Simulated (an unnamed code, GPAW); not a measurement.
# Ca3TiS (model structure): optical spectrum from first principles, part 2 of 3

Aim: the dielectric function of Ca3TiS (model structure), and the optical constants that follow from it. The structure is a model built here, which may or may not match a known phase. It was built so: All O replaced by S and Sn replaced by Ti in the Pm-3m structure of Ca3SnO. The cell is first relaxed with the unnamed code.

GPAW 26.7.0; DFT, PBE, plane-wave PAW (GPAW data sets), scalar-relativistic, RPA, optical limit.

So far: The starting structure; Relaxation.

**3. Ground state**

First the ground state: is it a metal or has it a gap?

This step: DFT, PBE, plane-wave PAW (GPAW data sets), scalar-relativistic, ground state (GPAW 26.7.0).

Contents of gs.py:

```python
from ase import Atoms
from ase.dft.bandgap import bandgap
from gpaw import GPAW, PW, FermiDirac

atoms = Atoms(['Ti', 'Ca', 'Ca', 'Ca', 'S'],
              cell=[[5.40233573, 0.00000000, 0.00000000],
                    [0.00000000, 5.40233573, 0.00000000],
                    [0.00000000, 0.00000000, 5.40233573]],
              scaled_positions=[[1.00000000, 1.00000000, 1.00000000],
                                [0.50000000, 0.50000000, 0.00000000],
                                [0.50000000, 1.00000000, 0.50000000],
                                [1.00000000, 0.50000000, 0.50000000],
                                [0.50000000, 0.50000000, 0.50000000]],
              pbc=[True, True, True])
atoms.calc = GPAW(mode=PW(450), xc='PBE', kpts={'size': (4, 4, 4), 'gamma': True},
                  occupations=FermiDirac(0.05), maxiter=150, txt='gs.txt')
print('energy (eV)', atoms.get_potential_energy())
print('Fermi level (eV)', atoms.calc.get_fermi_level())
print('valence electrons', atoms.calc.get_number_of_electrons())
print('gap (eV)', bandgap(atoms.calc, output=None)[0])
print('direct gap (eV)', bandgap(atoms.calc, direct=True, output=None)[0])
atoms.calc.write('gs.gpw')
```

Started as:

```sh
OMP_NUM_THREADS=1 python gs.py
```

Numbers of over 12 decimals in the logs are rounded to 6 here.

Output:

```text
__  _  _
 | _ |_)|_||  |
 |__||  | ||/\| - 26.7.0

Versions:
  Python: 3.12.14
  ASE:    3.29.0
  Numpy:  2.5.5
  Scipy:  1.18.1
  Libxc:  7.0.0

Input parameters:
  mode=PW(ecut=450.000000),
  kpts=MonkhorstPack(size=(4, 4, 4), gamma=True),
  maxiter=150,
  occupations=Occupations(name='fermi-dirac', width=0.05, fixmagmom=False),
  xc=XC(name='PBE')

Diagonalizing LCAO Hamiltonian
Converting LCAO to pw mode
    .------------.
   /|            |
  / |            |
 *  |            |
 |  |            |
 | Ca    S       |
 |  |   Ca       |
 |  .------------.
 | /     Ca     /
 |/            /
 Ti-----------*

Atoms  # Å, Bohr magnetons
|   | symbol |        x |        y |        z |    initial magnetic moments |
| 0 |     Ti | 5.402336 | 5.402336 | 5.402336 | ( 0.0000,  0.0000,  0.0000) |
| 1 |     Ca | 2.701168 | 2.701168 | 0.000000 | ( 0.0000,  0.0000,  0.0000) |
| 2 |     Ca | 2.701168 | 5.402336 | 2.701168 | ( 0.0000,  0.0000,  0.0000) |
| 3 |     Ca | 5.402336 | 2.701168 | 2.701168 | ( 0.0000,  0.0000,  0.0000) |
| 4 |      S | 2.701168 | 2.701168 | 2.701168 | ( 0.0000,  0.0000,  0.0000) |

Unit cell  # Å
| periodic |        x |        y |        z |  lengths |    angles |
|      yes | 5.402336 | 0.000000 | 0.000000 | 5.402336 | 90.000000 |
|      yes | 0.000000 | 5.402336 | 0.000000 | 5.402336 | 90.000000 |
|      yes | 0.000000 | 0.000000 | 5.402336 | 5.402336 | 90.000000 |

Number of symmetries: 48
Symmetry operations  # r_c * U_cc + t_c -> r_c
|    | kind |            matrix            |
|  0 |  E   |  1, 0, 0,  0, 1, 0,  0, 0, 1 |
|  1 |  σ   |  1, 0, 0,  0, 1, 0,  0, 0,-1 |
|  2 |  σ   |  1, 0, 0,  0, 0, 1,  0, 1, 0 |
|  3 |  C4  |  1, 0, 0,  0, 0, 1,  0,-1, 0 |
|  4 |  C4  |  1, 0, 0,  0, 0,-1,  0, 1, 0 |
|  5 |  σ   |  1, 0, 0,  0, 0,-1,  0,-1, 0 |
|  6 |  σ   |  1, 0, 0,  0,-1, 0,  0, 0, 1 |
|  7 |  C2  |  1, 0, 0,  0,-1, 0,  0, 0,-1 |
|  8 |  σ   |  0, 1, 0,  1, 0, 0,  0, 0, 1 |
|  9 |  C2  |  0, 1, 0,  1, 0, 0,  0, 0,-1 |
| 10 |  C3  |  0, 1, 0,  0, 0, 1,  1, 0, 0 |
| 11 |  S6  |  0, 1, 0,  0, 0, 1, -1, 0, 0 |
| 12 |  S6  |  0, 1, 0,  0, 0,-1,  1, 0, 0 |
| 13 |  C3  |  0, 1, 0,  0, 0,-1, -1, 0, 0 |
| 14 |  C4  |  0, 1, 0, -1, 0, 0,  0, 0, 1 |
| 15 |  S4  |  0, 1, 0, -1, 0, 0,  0, 0,-1 |
| 16 |  C3  |  0, 0, 1,  1, 0, 0,  0, 1, 0 |
| 17 |  S6  |  0, 0, 1,  1, 0, 0,  0,-1, 0 |
| 18 |  σ   |  0, 0, 1,  0, 1, 0,  1, 0, 0 |
| 19 |  C4  |  0, 0, 1,  0, 1, 0, -1, 0, 0 |
| 20 |  C2  |  0, 0, 1,  0,-1, 0,  1, 0, 0 |
| 21 |  S4  |  0, 0, 1,  0,-1, 0, -1, 0, 0 |
| 22 |  S6  |  0, 0, 1, -1, 0, 0,  0, 1, 0 |
| 23 |  C3  |  0, 0, 1, -1, 0, 0,  0,-1, 0 |
| 24 |  S6  |  0, 0,-1,  1, 0, 0,  0, 1, 0 |
| 25 |  C3  |  0, 0,-1,  1, 0, 0,  0,-1, 0 |
| 26 |  C4  |  0, 0,-1,  0, 1, 0,  1, 0, 0 |
| 27 |  σ   |  0, 0,-1,  0, 1, 0, -1, 0, 0 |
| 28 |  S4  |  0, 0,-1,  0,-1, 0,  1, 0, 0 |
| 29 |  C2  |  0, 0,-1,  0,-1, 0, -1, 0, 0 |
| 30 |  C3  |  0, 0,-1, -1, 0, 0,  0, 1, 0 |
| 31 |  S6  |  0, 0,-1, -1, 0, 0,  0,-1, 0 |
| 32 |  C4  |  0,-1, 0,  1, 0, 0,  0, 0, 1 |
| 33 |  S4  |  0,-1, 0,  1, 0, 0,  0, 0,-1 |
| 34 |  S6  |  0,-1, 0,  0, 0, 1,  1, 0, 0 |
| 35 |  C3  |  0,-1, 0,  0, 0, 1, -1, 0, 0 |
| 36 |  C3  |  0,-1, 0,  0, 0,-1,  1, 0, 0 |
| 37 |  S6  |  0,-1, 0,  0, 0,-1, -1, 0, 0 |
| 38 |  σ   |  0,-1, 0, -1, 0, 0,  0, 0, 1 |
| 39 |  C2  |  0,-1, 0, -1, 0, 0,  0, 0,-1 |
| 40 |  σ   | -1, 0, 0,  0, 1, 0,  0, 0, 1 |
| 41 |  C2  | -1, 0, 0,  0, 1, 0,  0, 0,-1 |
| 42 |  C2  | -1, 0, 0,  0, 0, 1,  0, 1, 0 |
| 43 |  S4  | -1, 0, 0,  0, 0, 1,  0,-1, 0 |
| 44 |  S4  | -1, 0, 0,  0, 0,-1,  0, 1, 0 |
| 45 |  C2  | -1, 0, 0,  0, 0,-1,  0,-1, 0 |
| 46 |  C2  | -1, 0, 0,  0,-1, 0,  0, 0, 1 |
| 47 |  i   | -1, 0, 0,  0,-1, 0,  0, 0,-1 |

BZ-sampling:
  Number of BZ points: 64
  Number of IBZ points: 10

  Monkhorst-Pack size: [4, 4, 4]
  Monkhorst-Pack shift: [0.125, 0.125, 0.125]

K-points  # in reciprocal-cell coordinates
|   |                                coordinates |     weight |
| 0 | (  0.00000000,   0.00000000,   0.00000000) | 0.01562500 |
| 1 | (  0.25000000,   0.00000000,   0.00000000) | 0.09375000 |
| 2 | (  0.25000000,   0.25000000,   0.00000000) | 0.18750000 |
| 3 | (  0.25000000,   0.25000000,   0.25000000) | 0.12500000 |
| 4 | (  0.50000000,   0.00000000,   0.00000000) | 0.04687500 |
| 5 | (  0.50000000,   0.25000000,   0.00000000) | 0.18750000 |
| 6 | (  0.50000000,   0.25000000,   0.25000000) | 0.18750000 |
| 7 | (  0.50000000,   0.50000000,   0.00000000) | 0.04687500 |
| 8 | (  0.50000000,   0.50000000,   0.25000000) | 0.09375000 |
| 9 | (  0.50000000,   0.50000000,   0.50000000) | 0.01562500 |

Plane wave coefficients: 3450
Cutoff: 450.000000 eV

Spin-components: 1 (collinear spins)
Bands:           32
Projectors:      26
Spin-degeneracy: 2
Datatype:        complex128

Parallelization:
  kpt:    1
  domain: 1
  band:   1

Density:
  Valence electrons: 48.0
  Components: 1
  Grid points: [27 27 27]
  Charge: 0.0  # |e|

Potential:
  Grid points: [27 27 27]

species:
  Ti:
    name:    Titanium
    id:
    Z:       22.0
    valence: 12
    core:    10
    charge:  0.0  # [|e|]
    compensation charges:
      type: gauss
      rc: 0.38  # [Å]
      lmax: 2
    cutoffs:
      filter: 2.23  # [Å]
      core: 1.02  # [Å]
    projectors
    | kind |    occ | energy [eV] | rcut [Å] |
    |   3s |  2.000 |     -62.623 |    1.270 |
    |   4s |  2.000 |      -4.466 |    1.270 |
    |   3p |  6.000 |     -38.862 |    1.058 |
    |   4p |  0.000 |      -1.466 |    1.058 |
    |   3d |  2.000 |      -4.258 |    1.058 |
    |    d |        |      22.953 |    1.058 |

    Using partial waves for Ti as LCAO basis

  Ca:
    name:    Calcium
    id:
    Z:       20.0
    valence: 10
    core:    10
    charge:  0.0  # [|e|]
    compensation charges:
      type: gauss
      rc: 0.37  # [Å]
      lmax: 2
    cutoffs:
      filter: 2.10  # [Å]
      core: 1.17  # [Å]
    projectors
    | kind |    occ | energy [eV] | rcut [Å] |
    |   3s |  2.000 |     -47.086 |    1.175 |
    |   4s |  2.000 |      -3.766 |    1.175 |
    |   3p |  6.000 |     -28.008 |    1.154 |
    |    p |        |      -0.797 |    1.154 |
    |    d |        |       0.000 |    0.937 |

    Using partial waves for Ca as LCAO basis

  S:
    name:    Sulfur
    id:
    Z:       16.0
    valence: 6
    core:    10
    charge:  0.0  # [|e|]
    compensation charges:
      type: gauss
      rc: 0.24  # [Å]
      lmax: 2
    cutoffs:
      filter: 1.77  # [Å]
      core: 1.66  # [Å]
    projectors
    | kind |    occ | energy [eV] | rcut [Å] |
    |   3s |  2.000 |     -17.254 |    0.974 |
    |   3p |  4.000 |      -7.008 |    0.979 |
    |    s |        |       9.957 |    0.974 |
    |    p |        |      20.203 |    0.979 |
    |    d |        |       0.000 |    0.900 |

    Using partial waves for S as LCAO basis

Reference energy: -89614.241876  # eV

eigensolver:
  PPCG
  Converge bands: occupied
  niter=2

density mixing:
  MSR1-Mixer
  Pratt-step length: 0.05
  Maximum mixing coefficient: 0.75
  Old densities: 10
  SVD Regularization: 0.005
  Good broyden scale: 1.0
  Trust region scale: 1.0
  Backstep threshold: 4.0
  History deletion threshold: 6.0
  Fourier metric: weight=20.0, sigma=0.015

occupation numbers:
  Fermi-Dirac:
    width: 0.0500  # eV

poisson solver:
  ecut: 3600.000000  # eV

xc functional:
  name: PBE with 2 nearest neighbor stencil

convergence criteria:
- Maximum [total energy] change in last 3 cyles: 0.0005 eV / valence electron
- Maximum integral of absolute [dens]ity change: 0.0001 electrons / valence electron
- Maximum integral of absolute [eigenst]ate change: 4e-08 eV^2 / valence electron
maximum number of iterations: 150

SCF iterations
|iter     |      energy | eigst |  dens |
|iter:   1||  -17.633562 | +0.30 |       |
|iter:   2||  -17.832077 | -1.05 | -1.30 |
|iter:   3||  -17.744235 | -1.71 | -1.39 |
|iter:   4||  -17.797253 | -1.84 | -1.55 |
|iter:   5||  -17.782390 | -2.25 | -1.66 |
|iter:   6||  -17.791334c| -2.71 | -1.88 |
|iter:   7||  -17.790334c| -3.60 | -2.57 |
|iter:   8||  -17.790444c| -4.01 | -3.41 |
|iter:   9||  -17.790393c| -4.53 | -3.68 |
|iter:  10||  -17.790472c| -4.75 | -4.12c|
|iter:  11||  -17.790466c| -5.25 | -4.38c|
|iter:  12||  -17.790478c| -5.42 | -5.08c|
|iter:  13||  -17.790479c| -5.84 | -4.73c|
|iter:  14||  -17.790469c| -6.01 | -4.88c|
|iter:  15||  -17.790469c| -6.43 | -5.46c|
|iter:  16||  -17.790471c| -6.57 | -6.00c|
|iter:  17||  -17.790472c| -6.98 | -5.15c|
|iter:  18||  -17.790472c| -7.12 | -5.12c|
|iter:  19||  -17.790472c| -7.52c| -5.00c|

Converged in 19 steps
Energy contributions relative to reference atoms: (reference = -89614.241876)

Energy contributions:
  Kinetic:          15.933961
  Coulomb:          -7.069817
  Zero:             -1.715718
  External:          0.000000
  Xc:              -24.871084
  Entropy:          -0.135630
  Spinorbit:         0.000000
  ----------------------------
  Free energy:     -17.858287
  Extrapolated:    -17.790472

dipole moment: (-34.924428, -34.924428, -34.924428)  # |e|*Ang

Fermi level: 4.314
Eigenvalues  # (at kpt = [0.000, 0.000, 0.000])
| band index |      eig [eV] | occ [0-2] |
|          0 |       -53.323 |     2.000 |
|        ... |               |           |
|         18 |         0.582 |     2.000 |
|         19 |         0.582 |     2.000 |
|         20 |         0.946 |     2.000 |
|         21 |         3.696 |     2.000 |
|         22 |         3.696 |     2.000 |
|         23 |         4.219 |     1.740 |
|         24 |         4.219 |     1.740 |
|         25 |         4.219 |     1.740 |
|         26 |         5.702 |     0.000 |
|         27 |         6.332 |     0.000 |
|         28 |         6.332 |     0.000 |
|         29 |         6.578 |     0.000 |
|         30 |         6.578 |     0.000 |
|         31 |         6.578 |     0.000 |

No gap
No difference between direct/indirect transitions

--- standard output ---
energy (eV) -17.790472
Fermi level (eV) 4.314422
valence electrons 48.0
gap (eV) 0.0
direct gap (eV) 0.0
```

Read-outs, printed or worked out from the files:

| Quantity | Value |
| --- | --- |
| energy | -17.79 eV |
| Fermi energy | 4.314 eV |
| electrons | 48 |

There are states at the Fermi level within the smearing, so the occupations stay smeared and the carriers get a Drude term.

**4. Bands for the response**

At the fixed density, many empty bands are solved on the mesh of the response, since the spectrum sums over them.

This step: DFT, PBE, plane-wave PAW (GPAW data sets), scalar-relativistic, bands at fixed density (GPAW 26.7.0).

Contents of nscf.py:

```python
from ase.dft.bandgap import bandgap
from gpaw import GPAW, FermiDirac

calc = GPAW('gs.gpw').fixed_density(kpts={'size': (6, 6, 6), 'gamma': True}, nbands=81, convergence={'bands': 75},
                                    occupations=FermiDirac(0.05), txt='nscf.txt')
print('gap (eV)', bandgap(calc, output=None)[0])
print('direct gap (eV)', bandgap(calc, direct=True, output=None)[0])
print('top band over the Fermi level (eV)', min(calc.get_eigenvalues(kpt=k)[74] for k in range(len(calc.get_ibz_k_points()))) - calc.get_fermi_level())
calc.write('full.gpw', mode='all')
```

Started as:

```sh
OMP_NUM_THREADS=1 python nscf.py
```

Output:

```text
Diagonalizing LCAO Hamiltonian
Converting LCAO to pw mode
convergence criteria:
- Maximum integral of absolute [eigenst]ate change: 4e-08 eV^2 / valence electron
maximum number of iterations: 150

SCF iterations
|iter     |      energy | eigst |  dens |
|iter:   1||             | +3.42 |       |
|iter:   2||             | +2.21 |       |
|iter:   3||             | +1.23 |       |
|iter:   4||             | +0.30 |       |
|iter:   5||             | -0.35 |       |
|iter:   6||             | -0.97 |       |
|iter:   7||             | -1.60 |       |
|iter:   8||             | -2.20 |       |
|iter:   9||             | -2.88 |       |
|iter:  10||             | -3.52 |       |
|iter:  11||             | -4.16 |       |
|iter:  12||             | -4.82 |       |
|iter:  13||             | -5.47 |       |
|iter:  14||             | -6.12 |       |
|iter:  15||             | -6.73 |       |
|iter:  16||             | -7.20 |       |
|iter:  17||             | -7.61c|       |
SCF steps: 17
  __  _  _
 | _ |_)|_||  |
 |__||  | ||/\| - 26.7.0

Versions:
  Python: 3.12.14
  ASE:    3.29.0
  Numpy:  2.5.5
  Scipy:  1.18.1
  Libxc:  7.0.0

Input parameters:
  mode=PW(ecut=450.000000),
  convergence={'bands': 75},
  gpts=array([27, 27, 27]),
  kpts=MonkhorstPack(size=(6, 6, 6), gamma=True),
  maxiter=150,
  nbands=81,
  occupations=Occupations(name='fermi-dirac', width=0.05, fixmagmom=False),
  parallel={},
  xc=XC(name='PBE')

--- standard output ---
gap (eV) 0.0
direct gap (eV) 0.0
top band over the Fermi level (eV) 17.548657
```

(Continued in part 3 of 3.)

[Machine, clock and banner lines and Python warnings are left out of the logs.]

[Logs are printed without paths, hosts, clocks, repeated set-up lines and the standing remarks that a program may print on its own settings, such as how far it seeks lower states.]

[Hosts, paths, dates, database ids (printed as entryN), source tags and the programs' standing remarks are cut or masked in the printed files.]
